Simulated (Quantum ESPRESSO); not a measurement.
# Hf (Hafnium): converging a phonon run, part 5 of 8

Aim: how the phonons of Hf (Hafnium) move with one setting, and at what cost.

Quantum ESPRESSO 7.5; DFT LDA, scalar-relativistic, plane waves, PseudoDojo norm-conserving pseudopotentials.

So far. Step 32 (The series together: k divisions): The loosest runs are far off; in its optical modes the run next to the reference lies 1.23 cm⁻¹ from it. Step 34 (Linear response at Γ, ecutrho 232 Ry): The highest optical mode lies at 113.9 cm⁻¹, and the lowest at 72.1 cm⁻¹. The relaxed cell has a = 3.107, c = 4.922 Å (conventional setting).

## 35. Ground state, ecutrho 348 Ry

Contents of scf.in:

```
&control
   calculation = 'scf'
   prefix = 'x'
   outdir = './tmp'
   pseudo_dir = './pseudo'
   tprnfor = .true.
   tstress = .true.
/
&system
   ibrav = 4
   celldm(1) = 5.87217501
   celldm(3) = 1.58394751
   nat = 2
   ntyp = 1
   ecutwfc = 58.0
   ecutrho = 348.0
   occupations = 'smearing'
   smearing = 'mv'
   degauss = 0.02
/
&electrons
   conv_thr = 1.0d-12
   mixing_beta = 0.7
   electron_maxstep = 100
/
ATOMIC_SPECIES
 Hf    178.4900  Hf.upf
ATOMIC_POSITIONS crystal
 Hf     0.333333333   0.666666667   0.250000000
 Hf     0.666666667   0.333333333   0.750000000
K_POINTS automatic
 15 15 8 0 0 0
```

The run is started by

```console
> OMP_NUM_THREADS=1 mpirun -n 4 pw.x -nk 4 -in scf.in > scf.out
```

Output:

```text
[banners, grids, parts of the stress and lines that vanish by symmetry left out]
[banner, memory and clock lines left out]
Program PWSCF v.7.5

[...]
kinetic-energy cutoff     =      58.0000  Ry
     charge density cutoff     =     348.0000  Ry
     scf convergence threshold =      1.0E-12
[...]
Exchange-correlation= SLA  PW   NOGX NOGC
                           (   1   4   0   0   0   0   0)
[...]
24 Sym. Ops., with inversion, found (12 have fractional translation)
[...]
number of k points=   135  Marzari-Vanderbilt smearing, width (Ry)=  0.0200
[...]
End of self-consistent calculation
[...]
the Fermi energy is    15.6903 ev
!    total energy              =    -225.78897306 Ry
[...]
convergence has been achieved in   8 iterations
[...]
atom    1 type  1   force =     0.00000000   -0.00000000    0.00000000
     atom    2 type  1   force =     0.00000000    0.00000000    0.00000000
     Total force =     0.000000     Total SCF correction =     0.000000
[...]
total   stress  (Ry/bohr**3)                   (kbar)     P=       -0.05
[...]
XML data file, charge density, pseudopotentials, collected wavefunctions
```

The job ended after 17 s (4 MPI ranks of Arm Neoverse V2, shared host).

## 36. Zone-centre response, ecutrho 348 Ry

It starts from a fresh copy of the ground state of step 35.

Contents of ph.in:

```
phonons
&inputph
   prefix = 'x'
   outdir = './tmp'
   fildyn = 's.dyn'
   tr2_ph = 1.0d-18
   alpha_mix(1) = 0.4
   nmix_ph = 8
/
0.000000000000 0.000000000000 0.000000000000
```

The run is started by

```console
> OMP_NUM_THREADS=1 mpirun -n 4 ph.x -nk 4 -in ph.in > ph.out
```

Output:

```text
[banners, grids, parts of the stress and lines that vanish by symmetry left out]
[banner, memory and clock lines left out]
Program PHONON v.7.5

[...]
Exchange-correlation= PW
                           (   1   4   0   0   0   0   0)
[...]
kinetic-energy cut-off    =      58.0000  Ry
     charge density cut-off    =     348.0000  Ry
     convergence threshold     =      1.0E-18
[...]
Exchange-correlation= PW
                           (   1   4   0   0   0   0   0)
[...]
q = (   0.0000000   0.0000000   0.0000000 )
     25 Sym.Ops. (with q -> -q+G )
     G cutoff =  303.9607  (  30469 G-vectors)     FFT grid: ( 36, 36, 60)
     G cutoff =  202.6405  (  16611 G-vectors)  smooth grid: ( 30, 30, 48)
     number of k points=   135  Marzari-Vanderbilt smearing, width (Ry)=  0.0200
[...]
Mode symmetry, D_6h(6/mmm) point group:
[...]
Representation #   1 mode #   1
[...]
End of self-consistent calculation
     Convergence has been achieved
     Representation #   2 modes #   2   3
[...]
End of self-consistent calculation
     Convergence has been achieved
     Representation #   3 mode #   4
[...]
End of self-consistent calculation
     Convergence has been achieved
     Representation #   4 modes #   5   6
[...]
End of self-consistent calculation
     Convergence has been achieved
[...]
q = (    0.000000000   0.000000000   0.000000000 )
[...]
freq (    1) =       0.008162 [THz] =       0.272266 [cm-1]
     freq (    2) =       0.018363 [THz] =       0.612525 [cm-1]
     freq (    3) =       0.018363 [THz] =       0.612525 [cm-1]
     freq (    4) =       2.162244 [THz] =      72.124709 [cm-1]
     freq (    5) =       2.162244 [THz] =      72.124709 [cm-1]
     freq (    6) =       3.414088 [THz] =     113.881715 [cm-1]
[...]
Mode symmetry, D_6h(6/mmm) point group:
     freq (   1-   1) =          0.3  [cm-1]   --> A_2u            I
     freq (   2-   3) =          0.6  [cm-1]   --> E_1u            I
     freq (   4-   5) =         72.1  [cm-1]   --> E_2g            R
     freq (   6-   6) =        113.9  [cm-1]   --> B_1g
```

The job ended after 4 min (4 MPI ranks).

The highest optical mode lies at 113.9 cm⁻¹, +0.0 from the run before, and the lowest at 72.1 cm⁻¹.

## 37. Ground state, ecutrho 464 Ry

scf.in: that of step 35 with these lines changed.

```diff
@@ -15,3 +15,3 @@
    ecutwfc = 58.0
-   ecutrho = 348.0
+   ecutrho = 464.0
    occupations = 'smearing'
```

The run is started by

```console
> OMP_NUM_THREADS=1 mpirun -n 4 pw.x -nk 4 -in scf.in > scf.out
```

Output:

```text
[banners, grids, parts of the stress and lines that vanish by symmetry left out]
[banner, memory and clock lines left out]
Program PWSCF v.7.5

[...]
kinetic-energy cutoff     =      58.0000  Ry
     charge density cutoff     =     464.0000  Ry
     scf convergence threshold =      1.0E-12
[...]
Exchange-correlation= SLA  PW   NOGX NOGC
                           (   1   4   0   0   0   0   0)
[...]
24 Sym. Ops., with inversion, found (12 have fractional translation)
[...]
number of k points=   135  Marzari-Vanderbilt smearing, width (Ry)=  0.0200
[...]
End of self-consistent calculation
[...]
the Fermi energy is    15.6903 ev
!    total energy              =    -225.78897306 Ry
[...]
convergence has been achieved in   8 iterations
[...]
atom    1 type  1   force =     0.00000000    0.00000000    0.00000000
     atom    2 type  1   force =     0.00000000    0.00000000    0.00000000
     Total force =     0.000000     Total SCF correction =     0.000000
[...]
total   stress  (Ry/bohr**3)                   (kbar)     P=       -0.05
[...]
XML data file, charge density, pseudopotentials, collected wavefunctions
```

It took 17 s on 4 MPI ranks; 65 s of CPU time.

## 38. Linear response at Γ, ecutrho 464 Ry

It starts from a fresh copy of the ground state of step 37.

ph.in is that of step 36.

The run is started by

```console
> OMP_NUM_THREADS=1 mpirun -n 4 ph.x -nk 4 -in ph.in > ph.out
```

Output:

```text
[banners, grids, parts of the stress and lines that vanish by symmetry left out]
[banner, memory and clock lines left out]
Program PHONON v.7.5

[...]
Exchange-correlation= PW
                           (   1   4   0   0   0   0   0)
[...]
kinetic-energy cut-off    =      58.0000  Ry
     charge density cut-off    =     464.0000  Ry
     convergence threshold     =      1.0E-18
[...]
Exchange-correlation= PW
                           (   1   4   0   0   0   0   0)
[...]
q = (   0.0000000   0.0000000   0.0000000 )
     25 Sym.Ops. (with q -> -q+G )
     G cutoff =  405.2810  (  46905 G-vectors)     FFT grid: ( 45, 45, 64)
     G cutoff =  202.6405  (  16611 G-vectors)  smooth grid: ( 30, 30, 48)
     number of k points=   135  Marzari-Vanderbilt smearing, width (Ry)=  0.0200
[...]
Mode symmetry, D_6h(6/mmm) point group:
[...]
Representation #   1 mode #   1
[...]
End of self-consistent calculation
     Convergence has been achieved
     Representation #   2 modes #   2   3
[...]
End of self-consistent calculation
     Convergence has been achieved
     Representation #   3 mode #   4
[...]
End of self-consistent calculation
     Convergence has been achieved
     Representation #   4 modes #   5   6
[...]
End of self-consistent calculation
     Convergence has been achieved
[...]
q = (    0.000000000   0.000000000   0.000000000 )
[...]
freq (    1) =       0.008143 [THz] =       0.271629 [cm-1]
     freq (    2) =       0.018398 [THz] =       0.613703 [cm-1]
     freq (    3) =       0.018398 [THz] =       0.613703 [cm-1]
     freq (    4) =       2.162245 [THz] =      72.124719 [cm-1]
     freq (    5) =       2.162245 [THz] =      72.124719 [cm-1]
     freq (    6) =       3.414088 [THz] =     113.881704 [cm-1]
[...]
Mode symmetry, D_6h(6/mmm) point group:
     freq (   1-   1) =          0.3  [cm-1]   --> A_2u            I
     freq (   2-   3) =          0.6  [cm-1]   --> E_1u            I
     freq (   4-   5) =         72.1  [cm-1]   --> E_2g            R
     freq (   6-   6) =        113.9  [cm-1]   --> B_1g
```

Elapsed: 4.1 min, on 4 MPI ranks; 16 min of CPU time.

The highest optical mode lies at 113.9 cm⁻¹, +0.0 from the run before, and the lowest at 72.1 cm⁻¹.

## 39. Self-consistent run for the response, ecutrho 580 Ry

scf.in: that of step 37 with these lines changed.

```diff
@@ -15,3 +15,3 @@
    ecutwfc = 58.0
-   ecutrho = 464.0
+   ecutrho = 580.0
    occupations = 'smearing'
```

The run is started by

```console
> OMP_NUM_THREADS=1 mpirun -n 4 pw.x -nk 4 -in scf.in > scf.out
```

Output:

```text
[banners, grids, parts of the stress and lines that vanish by symmetry left out]
[banner, memory and clock lines left out]
Program PWSCF v.7.5

[...]
kinetic-energy cutoff     =      58.0000  Ry
     charge density cutoff     =     580.0000  Ry
     scf convergence threshold =      1.0E-12
[...]
Exchange-correlation= SLA  PW   NOGX NOGC
                           (   1   4   0   0   0   0   0)
[...]
24 Sym. Ops., with inversion, found (12 have fractional translation)
[...]
number of k points=   135  Marzari-Vanderbilt smearing, width (Ry)=  0.0200
[...]
End of self-consistent calculation
[...]
the Fermi energy is    15.6903 ev
!    total energy              =    -225.78897306 Ry
[...]
convergence has been achieved in   8 iterations
[...]
atom    1 type  1   force =     0.00000000   -0.00000000    0.00000000
     atom    2 type  1   force =     0.00000000    0.00000000    0.00000000
     Total force =     0.000000     Total SCF correction =     0.000000
[...]
total   stress  (Ry/bohr**3)                   (kbar)     P=       -0.05
[...]
XML data file, charge density, pseudopotentials, collected wavefunctions
```

Wall time 17 s (4 MPI ranks); 67 s of CPU time.

## 40. Zone-centre response, ecutrho 580 Ry

It starts from a fresh copy of the ground state of step 39.

ph.in is that of step 38.

The run is started by

```console
> OMP_NUM_THREADS=1 mpirun -n 4 ph.x -nk 4 -in ph.in > ph.out
```

Output:

```text
[banners, grids, parts of the stress and lines that vanish by symmetry left out]
[banner, memory and clock lines left out]
Program PHONON v.7.5

[...]
Exchange-correlation= PW
                           (   1   4   0   0   0   0   0)
[...]
kinetic-energy cut-off    =      58.0000  Ry
     charge density cut-off    =     580.0000  Ry
     convergence threshold     =      1.0E-18
[...]
Exchange-correlation= PW
                           (   1   4   0   0   0   0   0)
[...]
q = (   0.0000000   0.0000000   0.0000000 )
     25 Sym.Ops. (with q -> -q+G )
     G cutoff =  506.6012  (  65531 G-vectors)     FFT grid: ( 45, 45, 72)
     G cutoff =  202.6405  (  16611 G-vectors)  smooth grid: ( 30, 30, 48)
     number of k points=   135  Marzari-Vanderbilt smearing, width (Ry)=  0.0200
[...]
Mode symmetry, D_6h(6/mmm) point group:
[...]
Representation #   1 mode #   1
[...]
End of self-consistent calculation
     Convergence has been achieved
     Representation #   2 modes #   2   3
[...]
End of self-consistent calculation
     Convergence has been achieved
     Representation #   3 mode #   4
[...]
End of self-consistent calculation
     Convergence has been achieved
     Representation #   4 modes #   5   6
[...]
End of self-consistent calculation
     Convergence has been achieved
[...]
q = (    0.000000000   0.000000000   0.000000000 )
[...]
freq (    1) =       0.008156 [THz] =       0.272055 [cm-1]
     freq (    2) =       0.018370 [THz] =       0.612759 [cm-1]
     freq (    3) =       0.018370 [THz] =       0.612759 [cm-1]
     freq (    4) =       2.162244 [THz] =      72.124712 [cm-1]
     freq (    5) =       2.162244 [THz] =      72.124712 [cm-1]
     freq (    6) =       3.414089 [THz] =     113.881734 [cm-1]
[...]
Mode symmetry, D_6h(6/mmm) point group:
     freq (   1-   1) =          0.3  [cm-1]   --> A_2u            I
     freq (   2-   3) =          0.6  [cm-1]   --> E_1u            I
     freq (   4-   5) =         72.1  [cm-1]   --> E_2g            R
     freq (   6-   6) =        113.9  [cm-1]   --> B_1g
```

The job ended after 4.2 min (4 MPI ranks).

The highest optical mode lies at 113.9 cm⁻¹, +0.0 from the run before, and the lowest at 72.1 cm⁻¹.

## 41. Self-consistent run for the response, ecutrho 696 Ry

scf.in: that of step 39 with these lines changed.

```diff
@@ -15,3 +15,3 @@
    ecutwfc = 58.0
-   ecutrho = 580.0
+   ecutrho = 696.0
    occupations = 'smearing'
```

The run is started by

```console
> OMP_NUM_THREADS=1 mpirun -n 4 pw.x -nk 4 -in scf.in > scf.out
```

Output:

```text
[banners, grids, parts of the stress and lines that vanish by symmetry left out]
[banner, memory and clock lines left out]
Program PWSCF v.7.5

[...]
kinetic-energy cutoff     =      58.0000  Ry
     charge density cutoff     =     696.0000  Ry
     scf convergence threshold =      1.0E-12
[...]
Exchange-correlation= SLA  PW   NOGX NOGC
                           (   1   4   0   0   0   0   0)
[...]
24 Sym. Ops., with inversion, found (12 have fractional translation)
[...]
number of k points=   135  Marzari-Vanderbilt smearing, width (Ry)=  0.0200
[...]
End of self-consistent calculation
[...]
the Fermi energy is    15.6903 ev
!    total energy              =    -225.78897306 Ry
[...]
convergence has been achieved in   8 iterations
[...]
atom    1 type  1   force =     0.00000000    0.00000000    0.00000000
     atom    2 type  1   force =     0.00000000   -0.00000000    0.00000000
     Total force =     0.000000     Total SCF correction =     0.000000
[...]
total   stress  (Ry/bohr**3)                   (kbar)     P=       -0.05
[...]
XML data file, charge density, pseudopotentials, collected wavefunctions
```

The job ended after 17 s (4 MPI ranks).

## 42. Linear response at Γ, ecutrho 696 Ry

It starts from a fresh copy of the ground state of step 41.

ph.in is that of step 40.

The run is started by

```console
> OMP_NUM_THREADS=1 mpirun -n 4 ph.x -nk 4 -in ph.in > ph.out
```

Output:

```text
[banners, grids, parts of the stress and lines that vanish by symmetry left out]
[banner, memory and clock lines left out]
Program PHONON v.7.5

[...]
Exchange-correlation= PW
                           (   1   4   0   0   0   0   0)
[...]
kinetic-energy cut-off    =      58.0000  Ry
     charge density cut-off    =     696.0000  Ry
     convergence threshold     =      1.0E-18
[...]
Exchange-correlation= PW
                           (   1   4   0   0   0   0   0)
[...]
q = (   0.0000000   0.0000000   0.0000000 )
     25 Sym.Ops. (with q -> -q+G )
     G cutoff =  607.9215  (  86077 G-vectors)     FFT grid: ( 50, 50, 80)
     G cutoff =  202.6405  (  16611 G-vectors)  smooth grid: ( 30, 30, 48)
     number of k points=   135  Marzari-Vanderbilt smearing, width (Ry)=  0.0200
[...]
Mode symmetry, D_6h(6/mmm) point group:
[...]
Representation #   1 mode #   1
[...]
End of self-consistent calculation
     Convergence has been achieved
     Representation #   2 modes #   2   3
[...]
End of self-consistent calculation
     Convergence has been achieved
     Representation #   3 mode #   4
[...]
End of self-consistent calculation
     Convergence has been achieved
     Representation #   4 modes #   5   6
[...]
End of self-consistent calculation
     Convergence has been achieved
[...]
q = (    0.000000000   0.000000000   0.000000000 )
[...]
freq (    1) =       0.008117 [THz] =       0.270746 [cm-1]
     freq (    2) =       0.018367 [THz] =       0.612654 [cm-1]
     freq (    3) =       0.018367 [THz] =       0.612654 [cm-1]
     freq (    4) =       2.162244 [THz] =      72.124712 [cm-1]
     freq (    5) =       2.162244 [THz] =      72.124712 [cm-1]
     freq (    6) =       3.414089 [THz] =     113.881752 [cm-1]
[...]
Mode symmetry, D_6h(6/mmm) point group:
     freq (   1-   1) =          0.3  [cm-1]   --> A_2u            I
     freq (   2-   3) =          0.6  [cm-1]   --> E_1u            I
     freq (   4-   5) =         72.1  [cm-1]   --> E_2g            R
     freq (   6-   6) =        113.9  [cm-1]   --> B_1g
```

Wall time 4.2 min (4 MPI ranks); 17 min of CPU time.

The highest optical mode lies at 113.9 cm⁻¹, +0.0 from the run before, and the lowest at 72.1 cm⁻¹.

## 43. The series together: ecutrho/ecutwfc

No sum rule. Series, by row:

```
ecutrho/ecutwfc  mode 1 (cm⁻¹)  mode 2 (cm⁻¹)  mode 3 (cm⁻¹)  mode 4 (cm⁻¹)  mode 5 (cm⁻¹)  mode 6 (cm⁻¹)  pressure (GPa)  CPU time (s)
              4           0.27           0.61           0.61          72.12          72.12          113.9           -0.01         990.8
              6           0.27           0.61           0.61          72.12          72.12          113.9           -0.01          1028
              8           0.27           0.61           0.61          72.12          72.12          113.9           -0.01          1046
             10           0.27           0.61           0.61          72.12          72.12          113.9           -0.01          1064
             12           0.27           0.61           0.61          72.12          72.12          113.9           -0.01          1077
```

Shifts of the modes along the series. Table of frequency less that of the tightest run by ecutrho/ecutwfc:

```csv
ecutrho/ecutwfc,optical mode 1 (cm⁻¹),optical mode 3 (cm⁻¹)
4.00,0,0
6.00,0,0
8.00,0,0
10.00,0,0
12.00,0,0
```

The optical modes lie up to 0.0 cm⁻¹ from the reference run of the series, and 0.00 cm⁻¹ in the run next to it. These are the frequencies of ph.x before the sum rule.

## 44. Self-consistent run for the response, conv_thr 0.0001 Ry

scf.in: that of step 41 with these lines changed.

```diff
@@ -15,3 +15,2 @@
    ecutwfc = 58.0
-   ecutrho = 696.0
    occupations = 'smearing'
@@ -21,3 +20,3 @@
 &electrons
-   conv_thr = 1.0d-12
+   conv_thr = 1.0d-04
    mixing_beta = 0.7
```

The run is started by

```console
> OMP_NUM_THREADS=1 mpirun -n 4 pw.x -nk 4 -in scf.in > scf.out
```

Output:

```text
[banners, grids, parts of the stress and lines that vanish by symmetry left out]
[banner, memory and clock lines left out]
Program PWSCF v.7.5

[...]
kinetic-energy cutoff     =      58.0000  Ry
     charge density cutoff     =     232.0000  Ry
     scf convergence threshold =      1.0E-04
[...]
Exchange-correlation= SLA  PW   NOGX NOGC
                           (   1   4   0   0   0   0   0)
[...]
24 Sym. Ops., with inversion, found (12 have fractional translation)
[...]
number of k points=   135  Marzari-Vanderbilt smearing, width (Ry)=  0.0200
[...]
End of self-consistent calculation
[...]
the Fermi energy is    15.6901 ev
!    total energy              =    -225.78896073 Ry
[...]
convergence has been achieved in   3 iterations
[...]
atom    1 type  1   force =    -0.00000000   -0.00000000    0.00000000
     atom    2 type  1   force =     0.00000000   -0.00000000    0.00000000
     Total force =     0.000000     Total SCF correction =     0.000000
[...]
total   stress  (Ry/bohr**3)                   (kbar)     P=        6.24
[...]
XML data file, charge density, pseudopotentials, collected wavefunctions
```

Elapsed: 8.2 s, on 4 MPI ranks.

## 45. Zone-centre response, conv_thr 0.0001 Ry

A loose ground state leaves noise in the wavefunctions that the response inherits.

It starts from a fresh copy of the ground state of step 44.

ph.in is that of step 42.

The run is started by

```console
> OMP_NUM_THREADS=1 mpirun -n 4 ph.x -nk 4 -in ph.in > ph.out
```

Output:

```text
[banners, grids, parts of the stress and lines that vanish by symmetry left out]
[banner, memory and clock lines left out]
Program PHONON v.7.5

[...]
Exchange-correlation= PW
                           (   1   4   0   0   0   0   0)
[...]
kinetic-energy cut-off    =      58.0000  Ry
     charge density cut-off    =     232.0000  Ry
     convergence threshold     =      1.0E-18
[...]
Exchange-correlation= PW
                           (   1   4   0   0   0   0   0)
[...]
q = (   0.0000000   0.0000000   0.0000000 )
     25 Sym.Ops. (with q -> -q+G )
     G cutoff =  202.6405  (  16611 G-vectors)     FFT grid: ( 30, 30, 48)
     number of k points=   135  Marzari-Vanderbilt smearing, width (Ry)=  0.0200
[...]
Mode symmetry, D_6h(6/mmm) point group:
[...]
Representation #   1 mode #   1
[...]
End of self-consistent calculation
     Convergence has been achieved
     Representation #   2 modes #   2   3
[...]
End of self-consistent calculation
     Convergence has been achieved
     Representation #   3 mode #   4
[...]
End of self-consistent calculation
     Convergence has been achieved
     Representation #   4 modes #   5   6
[...]
End of self-consistent calculation
     Convergence has been achieved
[...]
q = (    0.000000000   0.000000000   0.000000000 )
[...]
freq (    1) =       0.700472 [THz] =      23.365227 [cm-1]
     freq (    2) =       0.729467 [THz] =      24.332409 [cm-1]
     freq (    3) =       0.729467 [THz] =      24.332409 [cm-1]
     freq (    4) =       2.278087 [THz] =      75.988819 [cm-1]
     freq (    5) =       2.278087 [THz] =      75.988819 [cm-1]
     freq (    6) =       3.477750 [THz] =     116.005253 [cm-1]
[...]
Mode symmetry, D_6h(6/mmm) point group:
     freq (   1-   1) =         23.4  [cm-1]   --> A_2u            I
     freq (   2-   3) =         24.3  [cm-1]   --> E_1u            I
     freq (   4-   5) =         76.0  [cm-1]   --> E_2g            R
     freq (   6-   6) =        116.0  [cm-1]   --> B_1g
```

Run time: 3.9 min. Hardware: 4 MPI ranks.

(Part 5 of 8 ends here.)

[Host names and launcher messages were left out of these logs when they were recorded.]

[Logs are printed without paths, hosts, clocks, repeated set-up lines and the standing remarks that a program may print on its own settings, such as how far it seeks lower states.]

[Hosts, paths, dates, database ids (printed as entryN), source tags and the programs' standing remarks are cut or masked in the printed files.]
